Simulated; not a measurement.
# MnSe (Fm-3m): cost and accuracy of phonon frequencies, part 2 of 2

Aim: how much do the phonons of MnSe (Fm-3m) hang on the functional and the potentials, and what does each cost?

DFT PBEsol, scalar-relativistic, plane waves, PAW (the session's first sound run).

So far, highest optical mode at the zone centre (no LO-TO term) (cm⁻¹): step 9 (phonons at this level, level PBEsol, PAW) 175; step 12 (phonons at this level, level PBEsol+U, PAW, U eff Mn: 3.9 eV (run 2)) 201.

The database entry behind the starting cell differs from later determinations by our own check (about 0.4 % short), so it need not match the best structure at ambient conditions.

### 13. Relaxation at the next level, level LDA, PAW

LDA is the simplest rung. It overbinds, so a smaller cell is to be expected. The cell is relaxed at this level first, starting from the base cell; the level goes from PBEsol, PAW to LDA, PAW.

This step: DFT LDA, scalar-relativistic, plane waves, PAW.

input.yaml

```yaml
crystal:
  lattice:
    - [2.6512695772, 0.0, -2.6512695772]
    - [2.6512695772, -2.6512695772, 0.0]
    - [-2.6351867383, -2.6351867383, -5.2864563155]
  atoms:
    - { symbol: Mn, position: [0.0, 0.5, 0.5], spin: -4.46 }
    - { symbol: Mn, position: [0.0, 0.0, 0.0], spin: 4.46 }
    - { symbol: Se, position: [0.5000000003, 0.2499999998, 0.7499999995] }
    - { symbol: Se, position: [0.4999999997, 0.7500000002, 0.2500000005] }
kpoints:
  mp_grid: { grid: [12, 12, 12] }
hamiltonian:
  xc: lda
scf:
  occupations: { method: gaussian, width: 0.02 }
output:
  forces: true
  stress: true
  eigenvalues: true
  populations: true
magnetization:
  spin_polarized: true
relax:
  adjacent_minimum: "off"
  f_tol: 0.001
  max_steps: 60
  cell: { stress_tol: 0.01 }
```

Command:

```bash
$ dft run input.yaml --threads 8 --pin off --max-ram 14336MiB --backend cpu --events-out ev --progress --plain --runs-dir out
```

Elapsed: 37 s, on 8 threads of Arm Neoverse V2, shared host; peak memory 1.1 GiB.

The steps of the relaxation:

| step | energy less that of the first step (eV) | largest force component (eV/Å) | pressure (GPa) | volume (Å³) |
| --- | --- | --- | --- | --- |
| 1 | 0.0000 | 0.0000 | -3.67 | 74.21 |
| 2 | -0.0452 | 0.0000 | 0.06 | 70.43 |
| 3 | -0.0452 | 0.0000 | 0.00 | 70.48 |
| 4* | -0.0443 | 0.0000 | -0.01 | 70.48 |

Relaxation steps marked * repeat the geometry before them on a plane-wave basis chosen anew for their cell, so energy and pressure can jump there.

Forces are held to the 12 operations that the run works with; a distortion that breaks them can't arise in this run.

| cell as run | before | after | change |
| --- | --- | --- | --- |
| a (Å) | 3.749 | 3.679 | -1.9 % |
| b (Å) | 3.749 | 3.679 | -1.9 % |
| c (Å) | 6.468 | 6.376 | -1.4 % |
| β (°) | 73.15 | 73.23 | +0.1 % |
| volume (Å³/atom) | 18.55 | 17.62 | -5.0 % |

Numbers from this step:

| Quantity | Value |
| --- | --- |
| absolute magnetization | 8.285 μB |
| site moments | -3.884, 3.884, -5.99e-7, -5.99e-7 μB |
| pressure | -0.006465 GPa |
| volume per atom | 17.62 Å³ |
| gap on the k-mesh | 0 eV |

The volume is 17.62 Å³/atom, -5.0 % against the base level.

### 14. Phonons at this level, level LDA, PAW

input.yaml, the sections that differ from step 13:

```yaml
crystal:
  lattice:
    - [2.6017482436, 0.0, -2.6017482436]
    - [2.6017482436, -2.6017482436, 0.0]
    - [-2.6034781081, -2.6034781081, -5.2052263517]
  atoms:
    - { symbol: Mn, position: [0.0, 0.5, 0.5], spin: -4.27 }
    - { symbol: Mn, position: [0.0, 0.0, 0.0], spin: 4.27 }
    - { symbol: Se, position: [0.5000004464, 0.2499997768, 0.7499993304] }
    - { symbol: Se, position: [0.4999995536, 0.7500002232, 0.2500006696] }
output:
  eigenvalues: true
  populations: true
phonons:
  method: dfpt
# kpoints, hamiltonian, scf, magnetization: as in step 13
# relax: removed
```

Wall time 2.4 min (8 threads); peak memory 6.1 GiB.

Without the LO-TO term. Patterns of degenerate modes are one choice out of their space. Modes at Γ, with each element's share of the kinetic energy:

| mode | frequency (cm⁻¹) | Mn % | Se % |
| --- | --- | --- | --- |
| 1 | 0.0 | 41 | 59 |
| 2 | 0.0 | 41 | 59 |
| 3 | 0.0 | 41 | 59 |
| 4 | 99.3 | 100 | 0 |
| 5 | 99.3 | 100 | 0 |
| 6 | 100.7 | 0 | 100 |
| 7 | 100.7 | 0 | 100 |
| 8 | 104.2 | 59 | 41 |
| 9 | 104.2 | 59 | 41 |
| 10 | 152.8 | 100 | 0 |
| 11 | 181.8 | 0 | 100 |
| 12 | 183.7 | 59 | 41 |

The highest optical mode at the zone centre (no LO-TO term) is 183.7 cm⁻¹, +8.8 cm⁻¹ against the base run, at a volume -5.0 % from the base. Acoustic zeros apart, the lowest mode solved is real, 99.3 cm⁻¹.

### 15. The series together

Times are for 8 threads of Arm Neoverse V2, shared host. Results by setting:

| no. | level | highest optical mode at the zone centre (no LO-TO term) (cm⁻¹) | volume per atom (Å³) | lowest optical zone-centre mode (cm⁻¹) | time | memory (GiB) |
| --- | --- | --- | --- | --- | --- | --- |
| 1 | PBEsol, PAW | 174.8 | 18.55 | 95.58 | 8.5 min | 8.4 |
| 2 | PBEsol+U, PAW | 201.4 | 20.16 | 92.34 | 14 min | 11 |
| 3 | LDA, PAW | 183.7 | 17.62 | 99.26 | 2.4 min | 6.1 |

### 16. The ladder

All rungs together, with their cost.

Cost is the CPU time of the rung's last relaxation and its phonon run, which differ in method or in what they compute, so the costs are not like for like. Ladder, by row:

| level | volume (Å³/atom) | gap on mesh (eV) | highest optical mode at Γ (cm⁻¹) | lowest solved mode, acoustic zeros apart (cm⁻¹) | highest frequency (cm⁻¹) | zero-point energy (eV/cell) | mean ε∞ | core-minutes |
| --- | --- | --- | --- | --- | --- | --- | --- | --- |
| PBEsol, PAW | 18.55 | 0.312 | 174.8 | 95.6 | – | – | 18.1 | 67.3 |
| PBEsol+U, PAW | 20.16 | 1.376 | 201.4 | 92.3 | – | – | 9.162 | 114.2 |
| LDA, PAW | 17.62 | 0 | 183.7 | 99.3 | – | – | – | 22.1 |

### 17. Outcome

```yaml
highest_optical_mode_at_the_zone_centre_no_lo_to_term_pbesol_paw: 175 cm⁻¹
highest_optical_mode_at_the_zone_centre_no_lo_to_term_pbesol_u_paw: 201 cm⁻¹
highest_optical_mode_at_the_zone_centre_no_lo_to_term_lda_paw: 184 cm⁻¹
```

**Reading.** Across the rungs the highest optical mode at the zone centre (no LO-TO term) spans 175 cm⁻¹ (PBEsol, PAW) to 201 cm⁻¹ (PBEsol+U, PAW), a spread of 15.2 % of the base value, while the cell spans 17.62 (LDA, PAW) to 20.16 Å³/atom (PBEsol+U, PAW). The phonon runs cost from 17 min (LDA, PAW) to 1.8 h (PBEsol+U, PAW) of CPU time. The rungs differ in method, mesh or in what they compute (field response, Raman tensors), so these times are not like for like. The lowest optical mode at Γ spans 92 cm⁻¹ (PBEsol+U, PAW) to 99 cm⁻¹ (LDA, PAW). The gap on the mesh is under 0.05 eV for LDA, PAW and larger for the other rungs. With the field response the log warns that the k mesh is coarse for the force constants too, so the frequencies may not be converged. The magnetic order is imposed (antiferromagnetic, q = (0.5, 0.5, 0.5), in the reciprocal basis of the primitive cell) and the runs use its cell of 4 atoms, a multiple of the chemical cell, so that Γ here also holds zone-boundary modes of the chemical cell; it can lower the symmetry of the database entry. The magnetic state is the one that the run reached from its starting moments; a lower one was not ruled out. With no gap, or one that is small against the smearing, the frequencies hang on the k mesh and the smearing, most of all near Kohn anomalies. In at least one run the field response is not settled by the k meshes in reach, so its dielectric tensor, Born charges and longitudinal modes are rough. These are harmonic frequencies at zero temperature: anharmonic shifts, linewidths and thermal expansion are left out.

[Logs are printed without paths, hosts, clocks, repeated set-up lines and the standing remarks that a program may print on its own settings, such as how far it seeks lower states.]

[Hosts, paths, dates, database ids (printed as entryN), source tags and the programs' standing remarks are cut or masked in the printed files.]
